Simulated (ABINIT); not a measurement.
# GaP (F-43m): G0W0 in ABINIT against the plane-wave cutoff, part 2 of 2

How does the gap of GaP (F-43m) converge in the plane-wave cutoff?

ABINIT 10.8.3; PBE and many-body steps on it, plane waves. Known limits of the many-body steps: not at the basis limit; exchange with frozen shells missing; no spin-orbit coupling; coarse k mesh.

So far. Step 5 (Empty states on the mesh, 4×4×4 mesh, 36 bands): On this mesh the gap is 1.653 eV. Step 6 (Screening, 4×4×4 mesh, 32 bands, screening to 106.1 eV): Local fields lower ε∞ by 8 %. On a Γ-centred mesh this coarse the value itself is usually too large, while a short band sum pulls it down.

### 8. Screening, 4×4×4 mesh, 32 bands, screening to 106.1 eV

This step: RPA screening on PBE, plane waves, norm-conserving pseudopotentials.

run.abi

```
acell 3*1.0 Angstrom
rprim 
  0.000000000000 2.725250000000 2.725250000000
  2.725250000000 0.000000000000 2.725250000000
  2.725250000000 2.725250000000 0.000000000000
ntypat 2
znucl 31 15
natom 2
typat 1 2
xred 
  0.000000000000 0.000000000000 0.000000000000
  0.250000000000 0.250000000000 0.250000000000
pp_dirpath "pseudos"
pseudos "Ga.upf, P.upf"
ecut 29
ngkpt 4 4 4
nshiftk 1
shiftk 0 0 0
kptopt 1
chksymbreak 0
istwfk *1
occopt 1
irdwfk 1
optdriver 3
nband 32
ecuteps 3.9
inclvkb 2
awtr 1
symchi 1
indata_prefix "in"
outdata_prefix "out"
tmpdata_prefix "tmp"
```

Started as:

```sh
> OMP_NUM_THREADS=1 mpirun -n 4 abinit run.abi > log
```

Numbers of over 12 decimals in the logs are rounded to 6 here.

The program printed:

```text
.Version 10.8.3 of ABINIT. v10.8.2 released Aug 2026.

 Symmetries : space group F-4 3 m (#216); Bravais cF (face-center cubic)
[... echo of the input left out ...]
== DATASET  1 ==================================================================
-   mpi_nproc: 4, omp_nthreads: 1 (-1 if OMP is not activated)

--- !DatasetInfo
iteration_state: {dtset: 1, }
dimensions: {natom: 2, nkpt: 8, mband: 32, nsppol: 1, nspinor: 1, nspden: 1, mpw: 2085, }
cutoff_energies: {ecut:  29.0, pawecutdg:  -1.0, }
electrons: {nelect:   1.80000000E+01, charge:   0.00000000E+00, occopt:   1.00000000E+00, tsmear:   1.00000000E-02, }

 SCREENING: Calculation of the susceptibility and dielectric matrices

 Based on a program developped by R.W. Godby, V. Olevano, G. Onida, and L. Reining.
 Incorporated in ABINIT by V. Olevano, G.-M. Rignanese, and M. Torrent.
.Using double precision arithmetic ; gwpc =  8

[... cell and pseudopotentials left out ...]
--------------------------------------------------------------------------------

 ==== K-mesh for the wavefunctions ====
 Number of points in the irreducible wedge :     8
[... list of points left out ...]
 Together with 24 symmetry operations and time-reversal symmetry
 yields    64 points in the full Brillouin Zone.

 ==== Q-mesh for the screening function ====
 Number of points in the irreducible wedge :     8
[... list of points left out ...]
 Together with 24 symmetry operations and time-reversal symmetry
 yields    64 points in the full Brillouin Zone.

 setmesh: FFT mesh size selected  =    24x   24x   24
          total number of points  =        13824

 vcoul_init : cutoff-mode = AUXILIARY_FUNCTION
 q-points for optical limit:   1
     1)      0.000010    0.000020    0.000030

- screening: taking advantage of time-reversal symmetry
- Maximum band index for partially occupied states nbvw = 9
- Remaining bands to be divided among processors   nbcw = 23
- Number of bands treated by each node ~5

 Number of electrons calculated from density =   18.0000; Expected =   18.0000
 average of density, n =  0.065891
 r_s =    1.5359
 omega_plasma =   24.7610 [eV]

 calculating chi0 at frequencies [eV] :
  1    0.000000E+00    0.000000E+00
  2    0.000000E+00    2.476105E+01

--------------------------------------------------------------------------------
  q-point number  1        q = ( 0.000000, 0.000000, 0.000000) [r.l.u.]
--------------------------------------------------------------------------------
[... chi0 elements left out ...]
 For q-point:  0.000010 0.000020 0.000030
  dielectric constant =  18.0035
  dielectric constant without local fields =  19.6266

  Average fulfillment of the sum rule on Im[epsilon] for q-point    1 :     32.43  [%]
[... wings left out ...]
  q-point number  2        q = ( 0.250000, 0.000000, 0.000000) [r.l.u.]
--------------------------------------------------------------------------------
[... chi0 elements left out ...]
  Average fulfillment of the sum rule on Im[epsilon] for q-point    2 :     46.70  [%]

 [... 6 further q-points ...]
```

Elapsed: 5.2 s, on 4 MPI ranks of Arm Neoverse V1, shared host; peak memory 0.38 GiB.

This step gave:

| Quantity | Value |
| --- | --- |
| ε∞ with local fields, on this mesh, along the program's q direction | 18.00 |
| the same without local fields | 19.63 |
| plasma frequency | 24.76 eV |
| plane waves in the screening matrix | 113 |

### 9. 29 Ha

The self-energy is evaluated for the states that the input lists, and the levels follow from it, in one-shot runs by the linearised quasiparticle equation.

This step: G0W0 on PBE, plane waves, norm-conserving pseudopotentials.

run.abi: that of step 8 with these lines changed.

```diff
@@ -23,8 +23,17 @@
 irdwfk 1
-optdriver 3
+optdriver 4
 nband 32
+gwcalctyp 0
+ecutsigx 29
+symsigma 1
+nkptgw 2
+kptgw 
+  0.0000000000 0.0000000000 0.0000000000
+  0.5000000000 0.5000000000 0.0000000000
+bdgw 
+  7 13
+  8 11
 ecuteps 3.9
-inclvkb 2
-awtr 1
-symchi 1
+irdscr 1
+ppmodel 1
 indata_prefix "in"
```

The program printed:

```text
.Version 10.8.3 of ABINIT. v10.8.2 released Aug 2026.

 Symmetries : space group F-4 3 m (#216); Bravais cF (face-center cubic)
[... echo of the input left out ...]
== DATASET  1 ==================================================================
-   mpi_nproc: 4, omp_nthreads: 1 (-1 if OMP is not activated)

--- !DatasetInfo
iteration_state: {dtset: 1, }
dimensions: {natom: 2, nkpt: 8, mband: 32, nsppol: 1, nspinor: 1, nspden: 1, mpw: 2085, }
cutoff_energies: {ecut:  29.0, pawecutdg:  -1.0, }
electrons: {nelect:   1.80000000E+01, charge:   0.00000000E+00, occopt:   1.00000000E+00, tsmear:   1.00000000E-02, }

 SIGMA: Calculation of the GW corrections

 Based on a program developped by R.W. Godby, V. Olevano, G. Onida, and L. Reining.
 Incorporated in ABINIT by V. Olevano, G.-M. Rignanese, and M. Torrent.
.Using double precision arithmetic ; gwpc =  8

[... cell and pseudopotentials left out ...]
--------------------------------------------------------------------------------

 ==== K-mesh for the wavefunctions ====
 Number of points in the irreducible wedge :     8
[... list of points left out ...]
 Together with 24 symmetry operations and time-reversal symmetry
 yields    64 points in the full Brillouin Zone.

 ==== Q-mesh for screening function ====
 Number of points in the irreducible wedge :     8
[... list of points left out ...]
 Together with 24 symmetry operations and time-reversal symmetry
 yields    64 points in the full Brillouin Zone.

 vcoul_init : cutoff-mode = AUXILIARY_FUNCTION
 q-points for optical limit:   1
     1)      0.000010    0.000020    0.000030
 setmesh: FFT mesh size selected  =    36x   36x   36
          total number of points  =        46656

 Number of electrons calculated from density =   18.0000; Expected =   18.0000
[...]
number of omega for Sigma on real axis              0
 max omega for Sigma on real axis  [eV]           0.00
 zcut for avoiding poles [eV]                     0.10

 EPSILON^-1 parameters (SCR file):
 dimension of the eps^-1 matrix on file            113
 dimension of the eps^-1 matrix used               113
 number of plane-waves for wavefunctions          2085
 number of bands                                    32
 number of q-points in IBZ                           8
 number of frequencies                               2
 number of real frequencies                          1
 number of imag frequencies                          1

 matrix elements of self-energy operator (all in [eV])

 Perturbative Calculation

--- !SelfEnergy_ee
iteration_state: {dtset: 1, }
kpoint     : [   0.000,    0.000,    0.000, ]
spin       : 1
KS_gap     :    1.812
QP_gap     :    2.374
Delta_QP_KS:    0.562
data: !SigmaeeData |
     Band     E0 <VxcDFT>   SigX SigC(E0)      Z dSigC/dE  Sig(E)    E-E0       E
        7   4.359 -12.831 -14.635   1.847   0.782  -0.278 -12.797   0.033   4.392
        8   4.359 -12.831 -14.635   1.847   0.782  -0.278 -12.797   0.033   4.392
        9   4.359 -12.831 -14.635   1.847   0.782  -0.278 -12.797   0.033   4.392
[...]
--- !SelfEnergy_ee
iteration_state: {dtset: 1, }
kpoint     : [   0.500,    0.500,    0.000, ]
spin       : 1
KS_gap     :    4.340
QP_gap     :    5.098
Delta_QP_KS:    0.758
data: !SigmaeeData |
     Band     E0 <VxcDFT>   SigX SigC(E0)      Z dSigC/dE  Sig(E)    E-E0       E
[...]
10   6.016  -9.351  -5.493  -3.404   0.808  -0.238  -8.985   0.367   6.383
       11   6.181 -10.510  -6.384  -3.450   0.802  -0.247  -9.968   0.542   6.723

== END DATASET(S) ==============================================================
================================================================================

 -outvars: echo values of variables after computation  --------
           etotal      0.0000000000E+00
            nband          32
             nkpt           8
          spgroup         216
 [... the other variables as echoed above ...]

 Calculation completed.
```

Wall time 3.2 s (4 MPI ranks); peak memory 0.42 GiB.

This step gave:

```yaml
g0w0_gap_on_the_points_computed: 1.991 eV
starting_gap_on_the_mesh: 1.658 eV
k_of_the_valence_top: 0, 0, 0
k_of_the_conduction_bottom: 0.5, 0.5, 0
z_at_the_valence_top: 0.782
z_at_the_conduction_bottom: 0.808
least_direct_g0w0_gap_on_the_computed_points: 2.374 eV
```

The gap on the mesh goes from 1.66 eV to 1.99 eV, a correction of +0.33 eV.

### 10. Screening, 4×4×4 mesh, 32 bands, screening to 106.1 eV

This step: RPA screening on PBE, plane waves, norm-conserving pseudopotentials.

run.abi: that of step 9 with these lines changed.

```diff
@@ -14,3 +14,3 @@
 pseudos "Ga.upf, P.upf"
-ecut 29
+ecut 36
 ngkpt 4 4 4
@@ -23,17 +23,8 @@
 irdwfk 1
-optdriver 4
+optdriver 3
 nband 32
-gwcalctyp 0
-ecutsigx 29
-symsigma 1
-nkptgw 2
-kptgw 
-  0.0000000000 0.0000000000 0.0000000000
-  0.5000000000 0.5000000000 0.0000000000
-bdgw 
-  7 13
-  8 11
 ecuteps 3.9
-irdscr 1
-ppmodel 1
+inclvkb 2
+awtr 1
+symchi 1
 indata_prefix "in"
```

The program printed:

```text
.Version 10.8.3 of ABINIT. v10.8.2 released Aug 2026.

 Symmetries : space group F-4 3 m (#216); Bravais cF (face-center cubic)
[... echo of the input left out ...]
== DATASET  1 ==================================================================
-   mpi_nproc: 4, omp_nthreads: 1 (-1 if OMP is not activated)

--- !DatasetInfo
iteration_state: {dtset: 1, }
dimensions: {natom: 2, nkpt: 8, mband: 32, nsppol: 1, nspinor: 1, nspden: 1, mpw: 2832, }
cutoff_energies: {ecut:  36.0, pawecutdg:  -1.0, }
[...]
--------------------------------------------------------------------------------
[... chi0 elements left out ...]
 For q-point:  0.000010 0.000020 0.000030
  dielectric constant =  17.9534
  dielectric constant without local fields =  19.5734

  Average fulfillment of the sum rule on Im[epsilon] for q-point    1 :     32.41  [%]
[... wings left out ...]
  q-point number  2        q = ( 0.250000, 0.000000, 0.000000) [r.l.u.]
--------------------------------------------------------------------------------
[... chi0 elements left out ...]
  Average fulfillment of the sum rule on Im[epsilon] for q-point    2 :     46.65  [%]

 [... 6 further q-points ...]
```

Run time: 5.1 s. Hardware: 4 MPI ranks; peak memory 0.42 GiB; 20 s of CPU time.

This step gave:

| Item | Value |
| --- | --- |
| ε∞ with local fields, on this mesh, along the program's q direction | 17.95 |
| the same without local fields | 19.57 |
| plasma frequency | 24.76 eV |
| plane waves in the screening matrix | 113 |

### 11. 36 Ha

This step: G0W0 on PBE, plane waves, norm-conserving pseudopotentials.

run.abi: that of step 10 with these lines changed.

```diff
@@ -23,8 +23,17 @@
 irdwfk 1
-optdriver 3
+optdriver 4
 nband 32
+gwcalctyp 0
+ecutsigx 36
+symsigma 1
+nkptgw 2
+kptgw 
+  0.0000000000 0.0000000000 0.0000000000
+  0.5000000000 0.5000000000 0.0000000000
+bdgw 
+  7 13
+  8 11
 ecuteps 3.9
-inclvkb 2
-awtr 1
-symchi 1
+irdscr 1
+ppmodel 1
 indata_prefix "in"
```

The program printed:

```text
.Version 10.8.3 of ABINIT. v10.8.2 released Aug 2026.

 Symmetries : space group F-4 3 m (#216); Bravais cF (face-center cubic)
[... echo of the input left out ...]
== DATASET  1 ==================================================================
-   mpi_nproc: 4, omp_nthreads: 1 (-1 if OMP is not activated)

--- !DatasetInfo
iteration_state: {dtset: 1, }
dimensions: {natom: 2, nkpt: 8, mband: 32, nsppol: 1, nspinor: 1, nspden: 1, mpw: 2832, }
cutoff_energies: {ecut:  36.0, pawecutdg:  -1.0, }
[...]
Band     E0 <VxcDFT>   SigX SigC(E0)      Z dSigC/dE  Sig(E)    E-E0       E
[...]
10   6.010  -9.355  -5.501  -3.403   0.808  -0.238  -8.991   0.364   6.374
       11   6.179 -10.511  -6.390  -3.449   0.802  -0.247  -9.972   0.539   6.718

== END DATASET(S) ==============================================================
================================================================================

 -outvars: echo values of variables after computation  --------
           etotal      0.0000000000E+00
            nband          32
             nkpt           8
          spgroup         216
 [... the other variables as echoed above ...]

 Calculation completed.
```

Wall time 3.5 s (4 MPI ranks); peak memory 0.49 GiB; 14 s of CPU time.

This step gave:

```
G0W0 gap on the points computed              : 1.989 eV
starting gap on the mesh                     : 1.653 eV
k of the valence top                         : 0, 0, 0
k of the conduction bottom                   : 0.5, 0.5, 0
least direct G0W0 gap on the computed points : 2.384 eV
```

Against the run before, the gap moves by −0.002 eV.

### 12. Screening, 4×4×4 mesh, 32 bands, screening to 106.1 eV

This step: RPA screening on PBE, plane waves, norm-conserving pseudopotentials.

run.abi: that of step 11 with these lines changed.

```diff
@@ -14,3 +14,3 @@
 pseudos "Ga.upf, P.upf"
-ecut 36
+ecut 45
 ngkpt 4 4 4
@@ -23,17 +23,8 @@
 irdwfk 1
-optdriver 4
+optdriver 3
 nband 32
-gwcalctyp 0
-ecutsigx 36
-symsigma 1
-nkptgw 2
-kptgw 
-  0.0000000000 0.0000000000 0.0000000000
-  0.5000000000 0.5000000000 0.0000000000
-bdgw 
-  7 13
-  8 11
 ecuteps 3.9
-irdscr 1
-ppmodel 1
+inclvkb 2
+awtr 1
+symchi 1
 indata_prefix "in"
```

The program printed:

```text
.Version 10.8.3 of ABINIT. v10.8.2 released Aug 2026.

 Symmetries : space group F-4 3 m (#216); Bravais cF (face-center cubic)
[... echo of the input left out ...]
== DATASET  1 ==================================================================
-   mpi_nproc: 4, omp_nthreads: 1 (-1 if OMP is not activated)

--- !DatasetInfo
iteration_state: {dtset: 1, }
dimensions: {natom: 2, nkpt: 8, mband: 32, nsppol: 1, nspinor: 1, nspden: 1, mpw: 3972, }
cutoff_energies: {ecut:  45.0, pawecutdg:  -1.0, }
[...]
--------------------------------------------------------------------------------
[... chi0 elements left out ...]
 For q-point:  0.000010 0.000020 0.000030
  dielectric constant =  17.9541
  dielectric constant without local fields =  19.5741

  Average fulfillment of the sum rule on Im[epsilon] for q-point    1 :     32.41  [%]
[... wings left out ...]
  q-point number  2        q = ( 0.250000, 0.000000, 0.000000) [r.l.u.]
--------------------------------------------------------------------------------
[... chi0 elements left out ...]
  Average fulfillment of the sum rule on Im[epsilon] for q-point    2 :     46.65  [%]

 [... 6 further q-points ...]
```

The job ended after 7.2 s (4 MPI ranks; peak memory 0.55 GiB).

Numbers from this step:

```yaml
eps_infinity_with_local_fields_on_this_mesh_along_the_program_s_q_direction: 17.95
the_same_without_local_fields: 19.57
plasma_frequency: 24.76 eV
plane_waves_in_the_screening_matrix: 113
```

### 13. 45 Ha

This step: G0W0 on PBE, plane waves, norm-conserving pseudopotentials.

run.abi: that of step 12 with these lines changed.

```diff
@@ -23,8 +23,17 @@
 irdwfk 1
-optdriver 3
+optdriver 4
 nband 32
+gwcalctyp 0
+ecutsigx 45
+symsigma 1
+nkptgw 2
+kptgw 
+  0.0000000000 0.0000000000 0.0000000000
+  0.5000000000 0.5000000000 0.0000000000
+bdgw 
+  7 13
+  8 11
 ecuteps 3.9
-inclvkb 2
-awtr 1
-symchi 1
+irdscr 1
+ppmodel 1
 indata_prefix "in"
```

The program printed:

```text
.Version 10.8.3 of ABINIT. v10.8.2 released Aug 2026.

 Symmetries : space group F-4 3 m (#216); Bravais cF (face-center cubic)
[... echo of the input left out ...]
== DATASET  1 ==================================================================
-   mpi_nproc: 4, omp_nthreads: 1 (-1 if OMP is not activated)

--- !DatasetInfo
iteration_state: {dtset: 1, }
dimensions: {natom: 2, nkpt: 8, mband: 32, nsppol: 1, nspinor: 1, nspden: 1, mpw: 3972, }
cutoff_energies: {ecut:  45.0, pawecutdg:  -1.0, }
[...]
Band     E0 <VxcDFT>   SigX SigC(E0)      Z dSigC/dE  Sig(E)    E-E0       E
[...]
10   6.010  -9.355  -5.505  -3.403   0.808  -0.238  -8.994   0.361   6.370
       11   6.179 -10.511  -6.394  -3.449   0.802  -0.247  -9.975   0.536   6.715

== END DATASET(S) ==============================================================
================================================================================

 -outvars: echo values of variables after computation  --------
           etotal      0.0000000000E+00
            nband          32
             nkpt           8
          spgroup         216
 [... the other variables as echoed above ...]

 Calculation completed.
```

The job ended after 4 s (4 MPI ranks; peak memory 0.64 GiB; 15 s of CPU time).

This step gave:

```yaml
g0w0_gap_on_the_points_computed: 1.989 eV
starting_gap_on_the_mesh: 1.653 eV
k_of_the_valence_top: 0, 0, 0
k_of_the_conduction_bottom: 0.5, 0.5, 0
least_direct_g0w0_gap_on_the_computed_points: 2.387 eV
```

Against the run before, the gap moves by +0.000 eV.

### 14. The runs together

Times are wall times on 4 MPI ranks of Arm Neoverse V1, shared host, good to a factor of about two. A run's time includes the screening step that it read.

```tsv
run	mesh	bands	screening cutoff (eV)	DFT gap (eV)	gap on the mesh (eV)	direct (eV)	ε∞ used	time
22 Ha	4×4×4	32	106.1	1.582	2.079	2.240	19.33	8.2 s
29 Ha	4×4×4	32	106.1	1.658	1.991	2.374	18.00	8.5 s
36 Ha	4×4×4	32	106.1	1.653	1.989	2.384	17.95	8.6 s
45 Ha	4×4×4	32	106.1	1.653	1.989	2.387	17.95	11 s
```

### 15. What came out

| Quantity | Value |
| --- | --- |
| 22 Ha | 2.079 eV |
| 29 Ha | 1.991 eV |
| 36 Ha | 1.989 eV |
| 45 Ha | 1.989 eV |
| known limits | not at the basis limit; exchange with frozen shells missing; no spin-orbit coupling; coarse k mesh |

**Reading.** The setting moved: plane-wave cutoff. From 22 Ha to 45 Ha the gap moves by −0.09 eV. It holds to 0.03 eV from 29 Ha on. Bands and screening cutoff are coupled, so a series along one setting does not show full convergence. Bands and cutoff are finite, so the gap is not at the basis limit. The miss can reach some tenths of an eV and take either sign; the mesh is an error of its own. In the G0W0 runs levels were corrected at 2 k points alone, so a gap called «on the mesh» is the least over those, and an edge elsewhere would be missed. The 4×4×4 mesh is coarse for this cell, which bears on the long-range parts of exchange and screening. The norm-conserving file of at least one element keeps a d shell over frozen s and p shells of the same row. Exchange with those shells is missing from the self-energy, an error of 0.3 to 0.9 eV in cases checked, whose sign depends on which edge lies on those atoms. The many-body steps are scalar-relativistic: spin-orbit coupling is not in them.

[Paths, hosts, dates, memory and timing lines, banners, echoed tables and standing remarks are left out of the program output.]

[Logs are printed without paths, hosts, clocks, repeated set-up lines and the standing remarks that a program may print on its own settings, such as how far it seeks lower states.]

[Runs of the session that timed out or met a known fault of the program may be left out.]

[Hosts, paths, dates, database ids (printed as entryN), source tags and the programs' standing remarks are cut or masked in the printed files.]

[G0W0 gaps are taken among the corrected bands and points alone; a level outside them can change the order at an edge.]

[Where the unnamed code stands beside ABINIT at settings called matched, ABINIT's density can come from a denser mesh and the files from another edition; pairs whose starting gaps differed by over 0.03 eV were left out, so agreement reads better than it is.]
